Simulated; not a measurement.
**A ladder of settings on generalised stacking fault on (110) of BePd (80 atoms)**

Aim: see how far forces, energy and pressure of generalised stacking fault on (110) of BePd (80 atoms) move when the settings change, and what each change costs. A setting counts as converged where the r.m.s. difference of forces stays under 1 % of the r.m.s. force.

Program: an electronic-structure code. Level of theory: Kohn-Sham DFT, PBE, PAW (set soft_2), plane waves. Results are calculated unless marked as measured.

### 1. The starting structure

The cell holds 80 atoms: 40 Be and 40 Pd. Cell: a = 5.626 Å, b = 7.956 Å, c = 19.941 Å, α = 90.0°, β = 86.0°, γ = 90.0°. It derives from BePd (CsCl-type). CsCl-type BePd (a = 2.813 Å), cell with z along [110], 2 x 2 x 5 periods; the third cell vector is tilted by 0.500 of [001] and lengthened by 0 Å, so the cell holds one fault; displaced by a Gaussian of 0.01 Å.

Before any run, some limits are plain. The cell is under 6 Å thick along one periodic direction, so every atom has periodic images of itself close by, which move with it. The host structure and its lattice constant were typed by rule, without a check against the phase diagram.

### 2. Plane-wave single point

The first run fixes the reference, at a cutoff of 420 eV.

Contents of input.yaml:

```yaml
crystal:
  lattice:
    - [5.626, 0.0, 0.0]
    - [0.0, 7.95637, 0.0]
    - [1.4065, 0.0, 19.89091]
  atoms:
    - { symbol: Be, position: [0.7522, 0.00027, 0.99902] }
    - { symbol: Pd, position: [0.22546, 0.99952, 0.09869] }
    - { symbol: Be, position: [0.24881, 0.99772, 0.00056] }
    - { symbol: Pd, position: [0.72444, 0.99882, 0.0999] }
    - { symbol: Be, position: [0.74737, 0.50274, 0.99906] }
    - { symbol: Pd, position: [0.22436, 0.5016, 0.099] }
    - { symbol: Be, position: [0.2516, 0.4996, 0.99955] }
    - { symbol: Pd, position: [0.72501, 0.50184, 0.09976] }
    - { symbol: Be, position: [0.97085, 0.24887, 0.09917] }
    - { symbol: Pd, position: [0.19828, 0.24839, 0.19966] }
    - { symbol: Be, position: [0.47302, 0.24766, 0.10009] }
    - { symbol: Pd, position: [0.69949, 0.25202, 0.19958] }
    - { symbol: Be, position: [0.95069, 0.99955, 0.19892] }
    - { symbol: Pd, position: [0.17374, 0.00195, 0.29996] }
    - { symbol: Be, position: [0.44795, 0.99874, 0.19967] }
    - { symbol: Pd, position: [0.67473, 0.99863, 0.29885] }
    - { symbol: Be, position: [0.97535, 0.75026, 0.09987] }
    - { symbol: Pd, position: [0.20076, 0.74929, 0.19993] }
    - { symbol: Be, position: [0.47471, 0.74924, 0.0994] }
    - { symbol: Pd, position: [0.70004, 0.74921, 0.19987] }
    - { symbol: Be, position: [0.95104, 0.49986, 0.19955] }
    - { symbol: Pd, position: [0.17254, 0.50009, 0.29973] }
    - { symbol: Be, position: [0.45121, 0.4995, 0.19923] }
    - { symbol: Pd, position: [0.67281, 0.49756, 0.2991] }
    - { symbol: Be, position: [0.92532, 0.2509, 0.29945] }
    - { symbol: Pd, position: [0.15039, 0.25171, 0.39936] }
    - { symbol: Be, position: [0.42488, 0.24974, 0.30036] }
    - { symbol: Pd, position: [0.652, 0.25026, 0.3997] }
    - { symbol: Be, position: [0.90063, 0.99953, 0.39973] }
    - { symbol: Pd, position: [0.12572, 0.99969, 0.49944] }
    - { symbol: Be, position: [0.40139, 0.9998, 0.40005] }
    - { symbol: Pd, position: [0.62323, 0.99948, 0.49976] }
    - { symbol: Be, position: [0.92371, 0.74866, 0.29972] }
    - { symbol: Pd, position: [0.15308, 0.75219, 0.39898] }
    - { symbol: Be, position: [0.42878, 0.75156, 0.29976] }
    - { symbol: Pd, position: [0.65251, 0.74824, 0.39979] }
    - { symbol: Be, position: [0.89974, 0.50156, 0.39921] }
    - { symbol: Pd, position: [0.12391, 0.49955, 0.49931] }
    - { symbol: Be, position: [0.40266, 0.49991, 0.3998] }
    - { symbol: Pd, position: [0.6238, 0.50109, 0.49894] }
    - { symbol: Be, position: [0.876, 0.24976, 0.49933] }
    - { symbol: Pd, position: [0.0996, 0.24995, 0.59953] }
    - { symbol: Be, position: [0.37123, 0.24911, 0.50015] }
    - { symbol: Pd, position: [0.59981, 0.25142, 0.59941] }
    - { symbol: Be, position: [0.85058, 0.00021, 0.59872] }
    - { symbol: Pd, position: [0.07515, 0.99969, 0.69931] }
    - { symbol: Be, position: [0.34976, 0.00073, 0.59911] }
    - { symbol: Pd, position: [0.57494, 0.00035, 0.70007] }
    - { symbol: Be, position: [0.8758, 0.75073, 0.49963] }
    - { symbol: Pd, position: [0.10039, 0.7509, 0.59949] }
    - { symbol: Be, position: [0.37568, 0.74847, 0.50024] }
    - { symbol: Pd, position: [0.59877, 0.75183, 0.59888] }
    - { symbol: Be, position: [0.84847, 0.49939, 0.59911] }
    - { symbol: Pd, position: [0.07561, 0.49957, 0.69905] }
    - { symbol: Be, position: [0.34875, 0.50152, 0.59953] }
    - { symbol: Pd, position: [0.57697, 0.50098, 0.69956] }
    - { symbol: Be, position: [0.82617, 0.25053, 0.70023] }
    - { symbol: Pd, position: [0.05027, 0.25085, 0.7988] }
    - { symbol: Be, position: [0.32503, 0.25239, 0.69968] }
    - { symbol: Pd, position: [0.55152, 0.24951, 0.80003] }
    - { symbol: Be, position: [0.79915, 0.00168, 0.79928] }
    - { symbol: Pd, position: [0.02619, 0.00013, 0.89897] }
    - { symbol: Be, position: [0.29758, 0.99838, 0.79997] }
    - { symbol: Pd, position: [0.521, 0.99848, 0.89981] }
    - { symbol: Be, position: [0.82648, 0.7493, 0.6999] }
    - { symbol: Pd, position: [0.05038, 0.75012, 0.79935] }
    - { symbol: Be, position: [0.32592, 0.74919, 0.69851] }
    - { symbol: Pd, position: [0.54976, 0.7481, 0.79856] }
    - { symbol: Be, position: [0.80219, 0.49942, 0.79875] }
    - { symbol: Pd, position: [0.02681, 0.49958, 0.89919] }
    - { symbol: Be, position: [0.29738, 0.49778, 0.79971] }
    - { symbol: Pd, position: [0.52359, 0.50029, 0.89926] }
    - { symbol: Be, position: [0.77323, 0.24973, 0.89988] }
    - { symbol: Pd, position: [0.99886, 0.2494, 0.99905] }
    - { symbol: Be, position: [0.27555, 0.24971, 0.89931] }
    - { symbol: Pd, position: [0.50112, 0.24969, 0.99952] }
    - { symbol: Be, position: [0.77585, 0.75024, 0.89841] }
    - { symbol: Pd, position: [0.00091, 0.75022, 0.0001] }
    - { symbol: Be, position: [0.27859, 0.75146, 0.89852] }
    - { symbol: Pd, position: [0.4989, 0.74853, 0.99856] }
kpoints:
  mp_grid: { grid: [4, 3, 1] }
hamiltonian:
  xc: pbe
scf:
  occupations: { method: fermi_dirac, width: 0.1 }
output:
  forces: true
  stress: true
  populations: true
  dos:
    method: { smearing: { sigma: 0.08 } }
    de: 0.1
    projected: { site_lists: { Be: [Be], Pd: [Pd] } }
  eigenvalues: true
  write_density: true
  write_potential: true
  volumetric_format: npy
  elf: true
```

Command:

```
$ dft run input.yaml --threads 4 --pin off --max-ram 8192MiB --backend cpu --events-out ev --progress --plain --runs-dir out
```

Numbers of over 12 decimals in the logs are rounded to 6 here.

The program printed:

```text
Engine: dft, x86_64-unknown-linux-gnu
Pseudopotentials: kind: paw
Pseudopotential: Be, paw, valence charge 2, recommended cutoff 420 eV (normal), Be.paw
Pseudopotential: Pd, paw, valence charge 18, recommended cutoff 420 eV (normal), Pd.paw
[... 5 lines on functional and potentials left out ...]
Crystal: 80 atoms, lattice volume = 890.368 Å³
Basis set: ecut = 420 eV, 17385 PW (Γ), exchange–correlation on 80×108×270 points (8 copies of the dense FFT grid, shifted against one another)
Bands: 480, of which v1, the nominal top of the filled ones, is band 400 counted from 1 (399 counted from 0)
Symmetry: 1 space group operations
Space group: P1 (ITA 1), of the structure as read, at distance tolerance 9.6e-5 Å
k-points: 7 of 12 (time reversal used)
[... 5 lines on functional and potentials left out ...]
Initial density: superposition of atomic densities (neutral atoms: chi_scale 0, normalization atom), corrected by the library's trained network
Initial wavefunctions: pseudopotential atomic-orbital guess
Functional: x = pbe(κ = 0.804, μ = 0.219515), c = pbe(β = 0.066725)
SCF iter   1: F=—  HF=-282666.506889 eV  |F-HF|=—  |Δ(HF+E_count)|=         —  Δρ=3.89e-3  dr2=9.29e-1  ethr=1.77e-3  ⟨swp⟩=5.3  Hψ=12427  notcnv=0  defer=123
preconditioner: auto → Kerker (q_TF=auto, 2.680 Å⁻¹)  [metal: Δε(μ)=0.020 eV  Ē_g=8.066 eV  σ=0.100 eV  W_gap=0.05  n_scr=296 (ndim 8)  ℏωp=27.3 eV  f_vac=0.000  D(μ)=32.48/eV (n_scr^D=256)]
SCF iter   2: F=—  HF=-282666.493436 eV  |F-HF|=—  |Δ(HF+E_count)|=   1.35e-2  Δρ=1.89e-3  dr2=3.83e-1  ethr=1.16e-4  ⟨swp⟩=1.0  Hψ=3864  notcnv=0  defer=150
SCF iter   3: F=—  HF=-282666.485550 eV  |F-HF|=—  |Δ(HF+E_count)|=   7.89e-3  Δρ=4.14e-4  dr2=4.34e-2  ethr=4.78e-5  ⟨swp⟩=1.0  Hψ=3071  notcnv=0  defer=150
SCF iter   4: F=—  HF=-282666.484715 eV  |F-HF|=—  |Δ(HF+E_count)|=   8.35e-4  Δρ=1.81e-4  dr2=2.49e-3  ethr=5.42e-6  ⟨swp⟩=1.0  Hψ=3071  notcnv=0  defer=150
SCF iter   5: F=—  HF=-282666.484629 eV  |F-HF|=—  |Δ(HF+E_count)|=   8.55e-5  Δρ=5.01e-5  dr2=2.28e-4  ethr=3.11e-7  ⟨swp⟩=1.0  Hψ=3071  notcnv=0  defer=150
SCF iter   6: F=—  HF=-282666.484624 eV  |F-HF|=—  |Δ(HF+E_count)|=   5.12e-6  Δρ=1.88e-5  dr2=7.07e-6  ethr=2.85e-8  ⟨swp⟩=1.0  Hψ=3071  notcnv=0  defer=150
SCF iter   7: F=—  HF=-282666.484792 eV  |F-HF|=—  |Δ(HF+E_count)|=   1.68e-4  Δρ=5.92e-6  dr2=3.91e-7  ethr=8.84e-10  ⟨swp⟩=2.1  Hψ=4816  notcnv=0  defer=149
SCF iter   8: F=-282666.484792 eV  HF=-282666.484792 eV  |F-HF|=2.28e-8  |Δ(HF+E_count)|=   5.82e-8  Δρ=1.20e-6  dr2=2.87e-8  ethr=1.25e-11  ⟨swp⟩=13.9  Hψ=23078  notcnv=0
SCF 1 converged in 8 iterations: F = -282666.484792 eV  dr2 = 2.87e-8
  greatest PAW one-centre occupation: 0.999 electrons in one spin orbital (limit 2), on the Pd atom at site 1 (counted from 0), in its partial waves of l = 0
SCF converged after 8 iterations
Free energy (F): -282666.484792 eV
Harris-Foulkes:  -282666.484792 eV  (|F-HF|=2.28e-8)
Internal energy: -282665.453669 eV  (E = F + TS)
E sigma→0 (E₀):  -282665.969231 eV
Entropy (-TS):   -1.031123 eV (-12.889 meV/atom)
Fermi energy:    16.867959 eV
--- Per-component energies (eV) ---
  E_band       = -7608.778775
  E_kinetic    = 21390.401484
  E_local      = -88162.596282  (includes V_loc(G=0)·N_el)
  E_nonlocal   = 8801.704196
  E_hartree    = 36466.649842
  E_xc         = -7580.377501
  E_vxc        = -9357.143816  (∫ρ·V_xc dr)
  E_paw        = -152373.172975  (= ΣΔE_a)
  E_vpaw       = -13214.461053  (= ΣTr[D̂ρ^β])
  E_aug_tail   = 0.009061  (compensation charges beyond the density's cutoff)
  E_ewald      = -101208.071494
  E_smearing   = -1.031123  (= −TS)
  E_closure    = 0.000000  (closes the sum)
  Σ components = -282666.484792   (vs F -282666.484792, Δ=0.00e0)
--- Forces (eV/Å), atoms counted from 1 ---
  atom   1  Be    -0.01868358    -0.03172405    -2.40631236
  atom   2  Pd    -0.03112092     0.00862378     1.97345027
  atom   3  Be     0.01237807     0.09335740    -3.09400252
  atom   4  Pd    -0.03319251     0.01700043     1.30196241
  atom   5  Be     0.05229238    -0.11992979    -2.44317933
  atom   6  Pd     0.01347596    -0.15275398     1.65546311
  atom   7  Be    -0.00442174    -0.05348186    -2.72255903
  atom   8  Pd    -0.02286187    -0.12752514     1.27305894
  atom   9  Be     0.01764298     0.05003723     2.58388353
  atom  10  Pd     0.05975336     0.12156381     0.03392455
  atom  11  Be     0.00855160     0.10052183     2.45126241
  atom  12  Pd    -0.05160121    -0.20163346     0.06585415
  atom  13  Be    -0.00503452    -0.00238193     0.06161132
  atom  14  Pd     0.03801645    -0.11195431    -0.01827983
[...]
atom  79  Be    -0.14514130    -0.08195116     0.02827737
  atom  80  Pd     0.14533973     0.08078231    -1.23632595
  max |Σ_I F_I| component: 1.85e-5 eV/Å
--- Stress (GPa, compression-positive) ---
        3.746079       0.003607      -0.222596
        0.003607       2.819484       0.032786
       -0.222596       0.032786       9.267348
  P = ⅓ Tr σ = 5.2776 GPa (52.776 kbar)
--- Band table (eV; the first three rows and the last of 7) ---
  k-point 0: bands = ["-68.5448", "-68.5403", "-68.5334", "-68.5321", [... 464 levels ...], "23.1083", "23.1170", "23.1202", "23.2672", "23.2835", "23.4833", "23.5837", "23.5891", "23.6099", "23.6309", "23.7186", "23.7210"]
[...]
--- Löwdin populations: 80 sites ---
  site symbol       q [e]
     0     Be      1.4027
     1     Pd     17.6255
     2     Be      1.4037
[...]
79     Pd     17.6224
  spilling = 0.049939 (of n_electrons = 800.000000)
```

It took 90 s on 4 threads of Intel Xeon 6975P-C (Granite Rapids), shared host; peak memory 4.9 GiB; 5.9 min of CPU time.

The program notes that it cut back its work space to fit the memory limit.

Numbers from this run:

| Item | Value |
| --- | --- |
| free energy | -282666.4848 eV |
| free energy per atom | -3533.3311 eV/atom |
| SCF cycles | 8 |
| pressure | 5.278 GPa |
| r.m.s. force component | 0.5542 eV/Å |
| longest force | 3.095 eV/Å |
| Fermi energy | 16.87 eV |
| levels partly filled by over 2 per cent | 80 |
| spilling of the projection | 0.04994 |

The r.m.s. force component of 0.55 eV/Å and the pressure of 5.3 GPa set the scale for the differences below.

### 3. Cutoff 500 eV

The basis is enlarged, to see how much basis error the reference still holds. It goes from 420 to 500 eV.

input.yaml, the sections that differ from step 2:

```yaml
output:
  forces: true
  stress: true
  populations: intrinsic
  dos:
    method: { smearing: { sigma: 0.15 } }
    de: 0.1
    projected: { site_lists: { Be: [Be], Pd: [Pd] } }
  eigenvalues: true
basis:
  ecutwfc: "500 eV"
# crystal, kpoints, hamiltonian, scf: as in step 2
```

The program printed:

```text
[...]
Crystal: 80 atoms, lattice volume = 890.368 Å³
Basis set: ecut = 500 eV, 22597 PW (Γ), exchange–correlation on 90×120×300 points (8 copies of the dense FFT grid, shifted against one another)
Bands: 480, of which v1, the nominal top of the filled ones, is band 400 counted from 1 (399 counted from 0)
Symmetry: 1 space group operations
[...]
k-points: 7 of 12 (time reversal used)
[...]
SCF iter   1: F=—  HF=-282666.603629 eV  |F-HF|=—  |Δ(HF+E_count)|=         —  Δρ=4.00e-3  dr2=9.29e-1  ethr=1.77e-3  ⟨swp⟩=5.4  Hψ=12562  notcnv=0  defer=113
[...]
SCF iter   7: F=—  HF=-282666.581058 eV  |F-HF|=—  |Δ(HF+E_count)|=   1.62e-3  Δρ=5.10e-6  dr2=3.52e-7  ethr=8.24e-10  ⟨swp⟩=2.1  Hψ=4751  notcnv=0  defer=148
SCF iter   8: F=-282666.581058 eV  HF=-282666.581058 eV  |F-HF|=3.02e-8  |Δ(HF+E_count)|=   5.04e-8  Δρ=1.15e-6  dr2=3.54e-8  ethr=1.25e-11  ⟨swp⟩=10.3  Hψ=14892  notcnv=0
SCF 1 converged in 8 iterations: F = -282666.581058 eV  dr2 = 3.54e-8
[...]
SCF converged after 8 iterations
Free energy (F): -282666.581058 eV
[...]
Internal energy: -282665.549834 eV  (E = F + TS)
E sigma→0 (E₀):  -282666.065446 eV
Entropy (-TS):   -1.031223 eV (-12.890 meV/atom)
Fermi energy:    16.866910 eV
[...]
Σ components = -282666.581058   (vs F -282666.581058, Δ=0.00e0)
--- Forces (eV/Å), atoms counted from 1 ---
  atom   1  Be    -0.01867878    -0.03169929    -2.40577832
  atom   2  Pd    -0.03110646     0.00863540     1.97437483
  atom   3  Be     0.01238743     0.09331466    -3.09343373
  atom   4  Pd    -0.03319443     0.01698973     1.30292359
[...]
atom  80  Pd     0.14525953     0.08074903    -1.23736125
  max |Σ_I F_I| component: 2.63e-5 eV/Å
--- Stress (GPa, compression-positive) ---
        3.729530       0.003600      -0.222402
        0.003600       2.803027       0.032777
       -0.222402       0.032777       9.250325
  P = ⅓ Tr σ = 5.2610 GPa (52.610 kbar)
--- Band table (eV; the first three rows and the last of 7) ---
[...]
--- intrinsic populations: 80 sites ---
  site symbol       q [e]
     0     Be      1.1091
     1     Pd     18.9545
     2     Be      1.0962
[...]
79     Pd     18.9385
  spilling = 0.000414 (of n_electrons = 800.000000)
```

It took 1.8 min on 4 threads; peak memory 4.5 GiB.

Forces differ from the reference by 0.21 meV/Å r.m.s., 0.037 % of their size, well within a tolerance of 1 %; the energy by -1.2 meV/atom.

### 4. Cutoff 350 eV

The basis is cut, and this run measures the price in accuracy. It goes from 420 to 350 eV.

input.yaml: that of step 3 with these lines changed.

```diff
@@ -16,3 +16,3 @@
   stress: true
-  populations: intrinsic
+  populations: true
   dos:
@@ -23,2 +23,2 @@
 basis:
-  ecutwfc: "500 eV"
+  ecutwfc: "350 eV"
```

The program printed:

```text
Warning: basis.ecutwfc = 350 eV is below the records' recommended 420 eV, and the density's cutoff is lower with it unless basis.ecutrho_ratio is high enough to keep the records' density cutoff: compare with a run at a higher cutoff
[...]
Crystal: 80 atoms, lattice volume = 890.368 Å³
Basis set: ecut = 350 eV, 13243 PW (Γ), exchange–correlation on 72×100×250 points (8 copies of the dense FFT grid, shifted against one another)
Bands: 480, of which v1, the nominal top of the filled ones, is band 400 counted from 1 (399 counted from 0)
Symmetry: 1 space group operations
[...]
k-points: 7 of 12 (time reversal used)
[...]
SCF iter   1: F=—  HF=-282666.046577 eV  |F-HF|=—  |Δ(HF+E_count)|=         —  Δρ=4.12e-3  dr2=9.29e-1  ethr=1.77e-3  ⟨swp⟩=5.3  Hψ=12307  notcnv=0  defer=132
[...]
SCF iter   7: F=—  HF=-282666.020515 eV  |F-HF|=—  |Δ(HF+E_count)|=   1.68e-3  Δρ=6.17e-6  dr2=5.86e-7  ethr=1.31e-9  ⟨swp⟩=2.0  Hψ=4828  notcnv=0  defer=162
SCF iter   8: F=-282666.020515 eV  HF=-282666.020515 eV  |F-HF|=2.97e-8  |Δ(HF+E_count)|=   4.10e-8  Δρ=1.50e-6  dr2=3.71e-8  ethr=1.25e-11  ⟨swp⟩=10.1  Hψ=14787  notcnv=0
SCF 1 converged in 8 iterations: F = -282666.020515 eV  dr2 = 3.71e-8
[...]
SCF converged after 8 iterations
Free energy (F): -282666.020515 eV
[...]
Internal energy: -282664.989061 eV  (E = F + TS)
E sigma→0 (E₀):  -282665.504788 eV
Entropy (-TS):   -1.031454 eV (-12.893 meV/atom)
Fermi energy:    16.866328 eV
[...]
Σ components = -282666.020515   (vs F -282666.020515, Δ=0.00e0)
--- Forces (eV/Å), atoms counted from 1 ---
  atom   1  Be    -0.01891914    -0.03189128    -2.40726578
  atom   2  Pd    -0.03115531     0.00885382     1.97683257
  atom   3  Be     0.01248972     0.09373406    -3.09411246
  atom   4  Pd    -0.03350795     0.01698486     1.30594661
[...]
atom  80  Pd     0.14535309     0.08128595    -1.24063772
  max |Σ_I F_I| component: 1.94e-5 eV/Å
--- Stress (GPa, compression-positive) ---
        3.704676       0.003660      -0.220534
        0.003660       2.777777       0.032613
       -0.220534       0.032613       9.224308
  P = ⅓ Tr σ = 5.2356 GPa (52.356 kbar)
--- Band table (eV; the first three rows and the last of 7) ---
[...]
--- Löwdin populations: 80 sites ---
  site symbol       q [e]
     0     Be      1.4027
     1     Pd     17.6262
     2     Be      1.4038
[...]
79     Pd     17.6231
  spilling = 0.049898 (of n_electrons = 800.000000)
```

Run time: 64 s. Hardware: 4 threads; peak memory 5.1 GiB; 4.2 min of CPU time.

The program notes that the cutoff lies under the one recommended for these potentials.

Forces differ from the reference by 0.77 meV/Å r.m.s., 0.14 % of their size, well within a tolerance of 1 %; the energy by +5.8 meV/atom and the pressure by -0.042 GPa.

[end of part 1 of 2]

[Logs are printed without paths, hosts, clocks, repeated set-up lines and the standing remarks that a program may print on its own settings, such as how far it seeks lower states.]

[Hosts, paths, dates, database ids (printed as entryN), source tags and the programs' standing remarks are cut or masked in the printed files.]
